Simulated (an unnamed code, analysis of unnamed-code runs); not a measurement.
# Migration in CaC2 (C2/m): Li_i hop between interstitial places, charge 0, part 3 of 4

How high is the barrier when Li changes place in CaC2 (C2/m)? The case: Li_i hop between interstitial places, charge 0, in a cell of 36 host atoms with 1 Li put in.

unnamed code; plane-wave PAW DFT, r2SCAN; nudged elastic band between two relaxed defect structures.

So far: The structure; Relaxation of the start point, charge 0; Relaxation of the end point, charge 0.

### 4. Nudged elastic band, charge 0

7 movable images are laid between the ends on a pair-potential path, which keeps atoms from colliding in the first guess. Each image feels the true force across the path and a spring force along it. The highest image is set to climb to the top of the path.

This step: plane-wave PAW DFT, r2SCAN; nudged elastic band between two relaxed defect structures.

Input file q0_M1.neb/input.yaml:

```yaml
crystal:
  lattice:
    - [0.0, -11.47202954, 0.0]
    - [-7.16182549, 3.82400985, 0.00052577]
    - [2.16598813, 0.0, -7.07814921]
  atoms:
    - { symbol: Ca, position: [0.06936267, 0.20050455, 0.24589416] }
    - { symbol: Ca, position: [0.2476491, 0.28841105, 0.76063508] }
    - { symbol: C, position: [0.31282666, 0.41464394, 0.42625305] }
    - { symbol: C, position: [0.01650502, 0.07796499, 0.56482785] }
    - { symbol: C, position: [0.17964026, 0.03917051, 0.93806962] }
    - { symbol: C, position: [0.15181003, 0.45182955, 0.05589843] }
    - { symbol: Ca, position: [0.07284537, 0.70651706, 0.2528767] }
    - { symbol: Ca, position: [0.26603167, 0.79546889, 0.74310856] }
    - { symbol: C, position: [0.31954843, 0.9367374, 0.4454741] }
    - { symbol: C, position: [0.02110425, 0.58078333, 0.56406734] }
    - { symbol: C, position: [0.1831301, 0.55523537, 0.9457579] }
    - { symbol: C, position: [0.14665506, 0.94435485, 0.05549415] }
    - { symbol: Ca, position: [0.40434674, 0.19252254, 0.20877261] }
    - { symbol: Ca, position: [0.6012795, 0.29006512, 0.7707497] }
    - { symbol: C, position: [0.63846208, 0.42056556, 0.44286629] }
    - { symbol: C, position: [0.36480699, 0.11028353, 0.54516657] }
    - { symbol: C, position: [0.50616078, 0.04280045, 0.93979258] }
    - { symbol: C, position: [0.4930588, 0.45425839, 0.04121638] }
    - { symbol: Ca, position: [0.40900429, 0.70276348, 0.23609256] }
    - { symbol: Ca, position: [0.60131957, 0.82077537, 0.77001829] }
    - { symbol: C, position: [0.64497049, 0.9213815, 0.44443581] }
    - { symbol: C, position: [0.35883343, 0.57497265, 0.55250719] }
    - { symbol: C, position: [0.50051342, 0.5341839, 0.91273985] }
    - { symbol: C, position: [0.49137134, 0.9464155, 0.05567261] }
    - { symbol: Ca, position: [0.73504799, 0.20283059, 0.25873093] }
    - { symbol: Ca, position: [0.92999944, 0.30151991, 0.76017554] }
    - { symbol: C, position: [0.97985366, 0.41986901, 0.44134301] }
    - { symbol: C, position: [0.69309668, 0.08343409, 0.56793314] }
    - { symbol: C, position: [0.85013278, 0.05366201, 0.95234874] }
    - { symbol: C, position: [0.81830227, 0.45080024, 0.06594305] }
    - { symbol: Ca, position: [0.73326404, 0.70051584, 0.25256495] }
    - { symbol: Ca, position: [0.9262431, 0.79397053, 0.75748106] }
    - { symbol: C, position: [0.97527875, 0.91748766, 0.44164305] }
    - { symbol: C, position: [0.68313459, 0.58094995, 0.56907888] }
    - { symbol: C, position: [0.84856895, 0.54948338, 0.95188403] }
    - { symbol: C, position: [0.81660184, 0.94973842, 0.06183696] }
    - { symbol: Li, position: [0.4709233, 0.42206736, 0.59298583] }
basis:
  ecutwfc: 500
  xc_grid: 2
hamiltonian:
  xc: r2scan
kpoints:
  mp_grid: { grid: [1, 1, 1] }
magnetization:
  spin_polarized: true
  initial_magnetization: 1
  spin_locking: { lock_magnetization: hard }
scf:
  occupations: { method: fixed }
  max_iter: 60
output:
  forces: true
neb:
  images: 7
  f_tol: 0.05
  climbing: true
  initial_path: idpp
  max_iterations: 45
  order_check: false
  final_atoms:
    - { symbol: Ca, position: [0.07213632, 0.20421064, 0.24810402] }
    - { symbol: Ca, position: [0.26504756, 0.29771011, 0.75293786] }
    - { symbol: C, position: [0.3153574, 0.41742753, 0.43641558] }
[... 9 atom lines left out ...]
    - { symbol: Ca, position: [0.39722722, 0.17765898, 0.23541782] }
[... 1 atom line left out ...]
    - { symbol: C, position: [0.63961407, 0.42326165, 0.45283855] }
    - { symbol: C, position: [0.35329207, 0.07688894, 0.56102392] }
[... 2 atom lines left out ...]
    - { symbol: Ca, position: [0.39728299, 0.70825469, 0.23453276] }
    - { symbol: Ca, position: [0.59402908, 0.80578065, 0.79682173] }
    - { symbol: C, position: [0.63379715, 0.88801214, 0.46031212] }
    - { symbol: C, position: [0.35990199, 0.57774596, 0.56265759] }
    - { symbol: C, position: [0.5053054, 0.54393979, 0.9640735] }
[... 7 atom lines left out ...]
    - { symbol: Ca, position: [0.75077612, 0.70951835, 0.24472302] }
[... 2 atom lines left out ...]
    - { symbol: C, position: [0.68556787, 0.5835624, 0.57911125] }
[... 2 atom lines left out ...]
    - { symbol: Li, position: [0.5276643, 0.57649476, 0.4127656] }
```

Run with:

```sh
$ dft run input.yaml --threads 4 --pin off --max-ram 7536MiB --backend cpu --events-out ev --progress --plain --runs-dir out
```

Numbers of over 12 decimals in the logs are rounded to 6 here.

Log:

```text
[...]
Warning: neb: disabling space-group detection — the band's intermediate images generally break the endpoint symmetry, so no spatial operation reduces the k-mesh or symmetrises the density, except that a semilocal band can use its path's symmetry ahead of [...]
[...]
parallel-image band execution: 4 concurrent image workers
NEB image 0
Crystal: 37 atoms, lattice volume = 581.532 Å³
Basis set: ecut = 500 eV, 14771 PW (Γ), exchange–correlation on 180×120×108 points (8 copies of the dense FFT grid, shifted against one another)
Bands: 147, of which v1, the nominal top of the filled ones, is band 110 counted from 1 (109 counted from 0)
Symmetry: 1 space group operations
k-points: 1
[...]
Starting moments: Σ|m| = 1 μB on 37 of 37 sites
[...]
SCF iter   1: F=—  HF=-28117.861043 eV  |F-HF|=—  |Δ(HF+E_count)|=         —  Δρ=4.14e-2 (↑4.03e-2 ↓4.14e-2)  dr2=3.60e1  dr2_τ=1.72e0  dr2_m=3.29e-2  M=1.000 μB ∫|m|=1.022 μB  β_m=1.20  ethr=3.10e-3  ⟨swp⟩=4.0  Hψ=988  notcnv=0  defer=66
[...]
SCF iter  15: F=-28109.950768 eV  HF=-28109.950768 eV  |F-HF|=1.23e-9  |Δ(HF+E_count)|=   4.73e-9  Δρ=7.26e-7 (↑7.26e-7 ↓7.17e-7)  dr2=7.39e-9  dr2_τ=1.42e-10  dr2_m=1.06e-10  M=1.000 μB ∫|m|=1.117 μB  ethr=1.46e-11  ⟨swp⟩=1.0  Hψ=636  notcnv=0
SCF 1 converged in 15 iterations: F = -28109.950768 eV  dr2 = 7.39e-9
[...]
NSCF: frozen V_eff on 1 k-points
NEB image 8
SCF iter   1: F=—  HF=-28117.861577 eV  |F-HF|=—  |Δ(HF+E_count)|=         —  Δρ=4.14e-2 (↑4.03e-2 ↓4.14e-2)  dr2=3.60e1  dr2_τ=1.72e0  dr2_m=3.30e-2  M=1.000 μB ∫|m|=1.022 μB  β_m=1.20  ethr=3.10e-3  ⟨swp⟩=4.0  Hψ=988  notcnv=0  defer=66
[...]
SCF iter  15: F=-28109.950718 eV  HF=-28109.950718 eV  |F-HF|=1.20e-9  |Δ(HF+E_count)|=   4.07e-9  Δρ=7.22e-7 (↑7.22e-7 ↓7.13e-7)  dr2=7.40e-9  dr2_τ=1.40e-10  dr2_m=1.11e-10  M=1.000 μB ∫|m|=1.117 μB  ethr=1.43e-11  ⟨swp⟩=1.0  Hψ=636  notcnv=0
SCF 2 converged in 15 iterations: F = -28109.950718 eV  dr2 = 7.40e-9
[...]
NEB end point (image 0): max|allowed force component| = 1.126e-2 eV/Å (the criterion of neb.relax_end_points is 1.000e-2)
NEB end point (image 8): max|allowed force component| = 1.108e-2 eV/Å (the criterion of neb.relax_end_points is 1.000e-2)
NEB image 1
[...]
SCF iter   1: F=—  HF=-28117.669417 eV  |F-HF|=—  |Δ(HF+E_count)|=         —  Δρ=4.13e-2 (↑4.03e-2 ↓4.13e-2)  dr2=3.57e1  dr2_τ=1.73e0  dr2_m=3.36e-2  M=1.000 μB ∫|m|=1.022 μB  β_m=1.20  ethr=3.10e-3  ⟨swp⟩=4.0  Hψ=988  notcnv=0  defer=68
[...]
SCF iter  15: F=-28109.803917 eV  HF=-28109.803917 eV  |F-HF|=1.08e-9  |Δ(HF+E_count)|=   4.84e-9  Δρ=7.12e-7 (↑7.12e-7 ↓7.02e-7)  dr2=8.56e-9  dr2_τ=1.46e-10  dr2_m=1.40e-10  M=1.000 μB ∫|m|=1.119 μB  ethr=1.66e-11  ⟨swp⟩=2.0  Hψ=722  notcnv=0
SCF 3 converged in 15 iterations: F = -28109.803917 eV  dr2 = 8.56e-9
NEB image 2
[...]
SCF iter   1: F=—  HF=-28117.384902 eV  |F-HF|=—  |Δ(HF+E_count)|=         —  Δρ=4.14e-2 (↑4.03e-2 ↓4.14e-2)  dr2=3.57e1  dr2_τ=1.73e0  dr2_m=3.50e-2  M=1.000 μB ∫|m|=1.023 μB  β_m=1.20  ethr=3.10e-3  ⟨swp⟩=4.0  Hψ=988  notcnv=0  defer=68
[...]
SCF iter  15: F=-28109.507392 eV  HF=-28109.507392 eV  |F-HF|=1.06e-9  |Δ(HF+E_count)|=   1.17e-8  Δρ=7.48e-7 (↑7.35e-7 ↓7.48e-7)  dr2=7.60e-9  dr2_τ=1.12e-10  dr2_m=1.74e-10  M=1.000 μB ∫|m|=1.120 μB  ethr=1.73e-11  ⟨swp⟩=2.0  Hψ=652  notcnv=0
SCF 4 converged in 15 iterations: F = -28109.507392 eV  dr2 = 7.60e-9
NEB image 3
SCF iter   1: F=—  HF=-28117.155878 eV  |F-HF|=—  |Δ(HF+E_count)|=         —  Δρ=4.15e-2 (↑4.04e-2 ↓4.15e-2)  dr2=3.59e1  dr2_τ=1.74e0  dr2_m=3.67e-2  M=1.000 μB ∫|m|=1.023 μB  β_m=1.20  ethr=3.10e-3  ⟨swp⟩=4.0  Hψ=988  notcnv=0  defer=68
[...]
SCF iter  15: F=-28109.227330 eV  HF=-28109.227330 eV  |F-HF|=7.71e-10  |Δ(HF+E_count)|=   9.52e-9  Δρ=7.03e-7 (↑6.95e-7 ↓7.03e-7)  dr2=8.05e-9  dr2_τ=1.34e-10  dr2_m=1.31e-10  M=1.000 μB ∫|m|=1.120 μB  ethr=1.46e-11  ⟨swp⟩=2.0  Hψ=760  notcnv=0
SCF 5 converged in 15 iterations: F = -28109.227330 eV  dr2 = 8.05e-9
NEB image 4
SCF iter   1: F=—  HF=-28117.072084 eV  |F-HF|=—  |Δ(HF+E_count)|=         —  Δρ=4.15e-2 (↑4.05e-2 ↓4.15e-2)  dr2=3.60e1  dr2_τ=1.75e0  dr2_m=3.73e-2  M=1.000 μB ∫|m|=1.023 μB  β_m=1.20  ethr=3.10e-3  ⟨swp⟩=4.0  Hψ=988  notcnv=0  defer=68
[...]
SCF iter  15: F=-28109.113267 eV  HF=-28109.113267 eV  |F-HF|=8.04e-10  |Δ(HF+E_count)|=   1.30e-8  Δρ=6.95e-7 (↑6.84e-7 ↓6.95e-7)  dr2=7.96e-9  dr2_τ=1.30e-10  dr2_m=1.39e-10  M=1.000 μB ∫|m|=1.119 μB  ethr=1.55e-11  ⟨swp⟩=2.0  Hψ=779  notcnv=0
SCF 6 converged in 15 iterations: F = -28109.113267 eV  dr2 = 7.96e-9
NEB image 5
SCF iter   1: F=—  HF=-28117.169639 eV  |F-HF|=—  |Δ(HF+E_count)|=         —  Δρ=4.15e-2 (↑4.05e-2 ↓4.15e-2)  dr2=3.59e1  dr2_τ=1.74e0  dr2_m=3.58e-2  M=1.000 μB ∫|m|=1.022 μB  β_m=1.20  ethr=3.10e-3  ⟨swp⟩=4.0  Hψ=988  notcnv=0  defer=68
[...]
SCF iter  15: F=-28109.232747 eV  HF=-28109.232747 eV  |F-HF|=9.20e-10  |Δ(HF+E_count)|=   2.08e-8  Δρ=6.83e-7 (↑6.74e-7 ↓6.83e-7)  dr2=7.40e-9  dr2_τ=1.19e-10  dr2_m=1.83e-10  M=1.000 μB ∫|m|=1.121 μB  ethr=1.97e-11  ⟨swp⟩=2.0  Hψ=785  notcnv=0
SCF 7 converged in 15 iterations: F = -28109.232747 eV  dr2 = 7.40e-9
NEB image 6
SCF iter   1: F=—  HF=-28117.410263 eV  |F-HF|=—  |Δ(HF+E_count)|=         —  Δρ=4.14e-2 (↑4.03e-2 ↓4.14e-2)  dr2=3.58e1  dr2_τ=1.73e0  dr2_m=3.35e-2  M=1.000 μB ∫|m|=1.022 μB  β_m=1.20  ethr=3.10e-3  ⟨swp⟩=4.0  Hψ=988  notcnv=0  defer=68
[...]
SCF iter  15: F=-28109.520435 eV  HF=-28109.520435 eV  |F-HF|=8.51e-10  |Δ(HF+E_count)|=   1.90e-8  Δρ=7.46e-7 (↑7.34e-7 ↓7.46e-7)  dr2=7.52e-9  dr2_τ=1.03e-10  dr2_m=1.80e-10  M=1.000 μB ∫|m|=1.122 μB  ethr=1.88e-11  ⟨swp⟩=1.5  Hψ=678  notcnv=0
SCF 8 converged in 15 iterations: F = -28109.520435 eV  dr2 = 7.52e-9
NEB image 7
SCF iter   1: F=—  HF=-28117.691315 eV  |F-HF|=—  |Δ(HF+E_count)|=         —  Δρ=4.14e-2 (↑4.03e-2 ↓4.14e-2)  dr2=3.58e1  dr2_τ=1.73e0  dr2_m=3.25e-2  M=1.000 μB ∫|m|=1.022 μB  β_m=1.20  ethr=3.10e-3  ⟨swp⟩=4.0  Hψ=988  notcnv=0  defer=68
[...]
SCF iter  15: F=-28109.813842 eV  HF=-28109.813842 eV  |F-HF|=5.20e-10  |Δ(HF+E_count)|=   6.93e-9  Δρ=6.98e-7 (↑6.97e-7 ↓6.98e-7)  dr2=7.21e-9  dr2_τ=1.29e-10  dr2_m=1.27e-10  M=1.000 μB ∫|m|=1.120 μB  ethr=1.41e-11  ⟨swp⟩=1.5  Hψ=643  notcnv=0
SCF 9 converged in 15 iterations: F = -28109.813842 eV  dr2 = 7.21e-9
[...]
NEB iter   5: max|band force component| = 4.930e-2 eV/Å  barrier→ = 0.6672 eV  barrier← = 0.6672 eV  CI = image 4  Δτ_max = 0.0000 Å  (75 SCF iters)
[...]
NEB image 0, for a test of the images' electronic states
iteration 15: the least curvature of the free energy that was read at this close is 0.407 (0.639 in the run's own bands): not negative
NEB image 4, for a test of the images' electronic states
[...]
NEB image 8, for a test of the images' electronic states
[...]
NEB image 0, for a test of the images' electronic states
[...]
SCF iter  12: F=-28109.950768 eV  HF=-28109.950768 eV  |F-HF|=8.69e-10  |Δ(HF+E_count)|=   1.12e-8  Δρ=6.65e-7 (↑6.35e-7 ↓6.65e-7)  dr2=7.22e-9  dr2_τ=9.74e-11  dr2_m=2.10e-10  M=1.000 μB ∫|m|=1.117 μB  ethr=1.37e-11  ⟨swp⟩=1.0  Hψ=675  notcnv=0
SCF 38 converged in 12 iterations: F = -28109.950768 eV  dr2 = 7.22e-9
NEB image 4, for a test of the images' electronic states
[...]
SCF iter  12: F=-28109.283552 eV  HF=-28109.283552 eV  |F-HF|=2.88e-9  |Δ(HF+E_count)|=   1.18e-8  Δρ=6.28e-7 (↑5.90e-7 ↓6.28e-7)  dr2=6.20e-9  dr2_τ=7.37e-11  dr2_m=1.18e-10  M=1.000 μB ∫|m|=1.123 μB  ethr=1.01e-11  ⟨swp⟩=1.0  Hψ=751  notcnv=0
SCF 39 converged in 12 iterations: F = -28109.283552 eV  dr2 = 6.20e-9
NEB image 4, for a test of the images' electronic states
[...]
SCF iter  12: F=-28109.283552 eV  HF=-28109.283552 eV  |F-HF|=3.11e-9  |Δ(HF+E_count)|=   1.39e-8  Δρ=6.76e-7 (↑6.36e-7 ↓6.76e-7)  dr2=7.27e-9  dr2_τ=7.95e-11  dr2_m=1.34e-10  M=1.000 μB ∫|m|=1.123 μB  ethr=1.18e-11  ⟨swp⟩=1.0  Hψ=751  notcnv=0
SCF 40 converged in 12 iterations: F = -28109.283552 eV  dr2 = 7.27e-9
NEB image 8, for a test of the images' electronic states
[...]
SCF iter  13: F=-28109.950718 eV  HF=-28109.950718 eV  |F-HF|=9.17e-10  |Δ(HF+E_count)|=  6.04e-10  Δρ=3.52e-7 (↑3.52e-7 ↓3.47e-7)  dr2=2.10e-9  dr2_τ=3.17e-11  dr2_m=2.34e-11  M=1.000 μB ∫|m|=1.117 μB  ethr=3.00e-12  ⟨swp⟩=1.0  Hψ=635  notcnv=0
SCF 41 converged in 13 iterations: F = -28109.950718 eV  dr2 = 2.10e-9
NEB image 4
[...]
SCF iter   2: F=-28109.283552 eV  HF=-28109.283552 eV  |F-HF|=8.00e-10  |Δ(HF+E_count)|=  2.18e-10  Δρ=3.82e-7 (↑3.75e-7 ↓3.82e-7)  dr2=2.74e-9  dr2_τ=2.18e-11  dr2_m=1.06e-11  M=1.000 μB ∫|m|=1.123 μB  ethr=2.35e-12  ⟨swp⟩=2.0  Hψ=521  notcnv=0
SCF 42 converged in 2 iterations: F = -28109.283552 eV  dr2 = 2.74e-9
[...]
SCF converged after 2 iterations
[...]
Magnetization: 1.0000 μB (110.0000 up, 109.0000 down)
Absolute magnetization: 1.1276 μB (∫|ρ↑−ρ↓|, with the PAW one-centre terms)
[...]
Per-site moments (μB) at R_I (Å): [(0.00243563, 1.059041), (0.00216218, 1.057771), (0.00170716, 0.517349), [... 34 left out ...]
Free energy (F): -28109.283552 eV
[...]
Internal energy: -28109.283552 eV  (E = F + TS)
E sigma→0 (E₀):  -28109.283552 eV
Fermi energy:    7.318587 (↑ 7.318587, ↓ 4.234162) eV
[...]
--- Forces (eV/Å), atoms counted from 1 ---
  atom   1  Ca    -0.00009926     0.00934368     0.00125410
  atom   2  Ca    -0.00023000    -0.00604950    -0.00238486
  atom   3  C     -0.04554322     0.03811909    -0.00954225
  [... 9 atoms left out ...]
  atom  13  Ca     0.01660605     0.00491607    -0.00179701
  [... 1 atom left out ...]
  atom  15  C     -0.02805713    -0.02649578    -0.00409627
  atom  16  C      0.02222265    -0.00703301     0.01392078
  [... 3 atoms left out ...]
  atom  20  Ca     0.02251843    -0.00668186     0.03429438
  atom  21  C     -0.01799140     0.00725634    -0.00976424
  atom  22  C      0.02660548     0.00875498     0.00395636
  atom  23  C     -0.01234238     0.00188512     0.01632938
  [... 10 atoms left out ...]
  atom  34  C      0.02871968    -0.00524081    -0.00445559
  [... 2 atoms left out ...]
  atom  37  Li    -0.00523029    -0.01181805    -0.00891246
  max |Σ_I F_I| component: 5.15e-4 eV/Å
--- Band table (eV) ---
[...]
this run last wrote the band of iteration 5 to <dir>
--- NEB band (9 images, 5 band iterations, 457 SCF iterations, 49 more in tests of the images' electronic states and relaxations of end points) ---
  forward barrier  = 0.667216 eV
  backward barrier = 0.667166 eV
  climbing image's point = of an order that was not read
  energies are F+E_penalty+E_count in eV, relative to image 0
  image     s (Å)  Δ vs image 0  max|band force component| (eV/Å)     M (μB)  M_abs (μB)
      0    0.0000      0.000000                                 —    +1.0000      1.1222
      1    0.2987      0.083611                          4.330e-2    +1.0000      1.1249
      2    0.5974      0.316478                          3.398e-2    +1.0000      1.1289
      3    0.8959      0.561449                          3.631e-2    +1.0000      1.1297
  *   4    1.1943      0.667216                          4.552e-2    +1.0000      1.1276
      5    1.4971      0.556622                          4.129e-2    +1.0000      1.1291
      6    1.8000      0.303768                          4.930e-2    +1.0000      1.1296
      7    2.1031      0.080256                          3.268e-2    +1.0000      1.1255
      8    2.4065      0.000050                                 —    +1.0000      1.1222
  climbing-image geometry (image 4):
  cell:  # Å, volume = 581.5324 Å³
    - [0.0, -11.47202954, 0.0]
    - [-7.16182549, 3.82400985, 0.00052577]
    - [2.16598813, 0.0, -7.07814921]
  atoms:
    - { symbol: Ca, position: [0.068357, 0.201199, 0.245857] }
    - { symbol: Ca, position: [0.260964, 0.296739, 0.754386] }
    - { symbol: C, position: [0.305824, 0.411086, 0.428581] }
    - { symbol: C, position: [0.021556, 0.078945, 0.564606] }
    - { symbol: C, position: [0.181476, 0.044287, 0.938646] }
    - { symbol: C, position: [0.151454, 0.452166, 0.053922] }
    - { symbol: Ca, position: [0.069530, 0.702152, 0.248543] }
    - { symbol: Ca, position: [0.264147, 0.799111, 0.741839] }
    - { symbol: C, position: [0.313188, 0.925266, 0.435472] }
    - { symbol: C, position: [0.020244, 0.580050, 0.564148] }
    - { symbol: C, position: [0.183146, 0.554261, 0.942699] }
    - { symbol: C, position: [0.144599, 0.943887, 0.051179] }
    - { symbol: Ca, position: [0.395940, 0.175189, 0.210535] }
    - { symbol: Ca, position: [0.591530, 0.291745, 0.767178] }
    - { symbol: C, position: [0.643211, 0.420154, 0.446783] }
    - { symbol: C, position: [0.357307, 0.092843, 0.548659] }
    - { symbol: C, position: [0.503916, 0.043958, 0.942737] }
    - { symbol: C, position: [0.490054, 0.450065, 0.056402] }
    - { symbol: Ca, position: [0.405977, 0.705229, 0.237328] }
    - { symbol: Ca, position: [0.605925, 0.830930, 0.799999] }
    - { symbol: C, position: [0.639084, 0.899715, 0.460551] }
    - { symbol: C, position: [0.347236, 0.572033, 0.552751] }
    - { symbol: C, position: [0.508917, 0.550505, 0.943046] }
    - { symbol: C, position: [0.495537, 0.956011, 0.065194] }
    - { symbol: Ca, position: [0.734635, 0.201044, 0.265919] }
    - { symbol: Ca, position: [0.929983, 0.296794, 0.757304] }
    - { symbol: C, position: [0.978087, 0.418454, 0.442381] }
    - { symbol: C, position: [0.684869, 0.070211, 0.567970] }
    - { symbol: C, position: [0.854787, 0.054588, 0.954797] }
    - { symbol: C, position: [0.815343, 0.443274, 0.062248] }
    - { symbol: Ca, position: [0.736852, 0.699977, 0.248954] }
    - { symbol: Ca, position: [0.931236, 0.798337, 0.760408] }
    - { symbol: C, position: [0.976175, 0.918537, 0.439828] }
    - { symbol: C, position: [0.696138, 0.581587, 0.572243] }
    - { symbol: C, position: [0.846349, 0.545405, 0.951033] }
    - { symbol: C, position: [0.816981, 0.955846, 0.068742] }
    - { symbol: Li, position: [0.501032, 0.506017, 0.509250] }
```

Wall time 13 min (4 threads of Arm Neoverse V1, shared host); peak memory 4 GiB; 47 min of CPU time.

In the SCF lines HF is the Harris–Foulkes energy and dr2 the Hartree energy of the density residual, in eV; the loop may stop once dr2 is under the threshold and the program's other checks hold. Hψ counts applications of the Hamiltonian.

(Part 3 of 4 ends here.)

[Logs are printed without paths, hosts, clocks, repeated set-up lines and the standing remarks that a program may print on its own settings, such as how far it seeks lower states.]

[Hosts, paths, dates, database ids (printed as entryN), source tags and the programs' standing remarks are cut or masked in the printed files.]
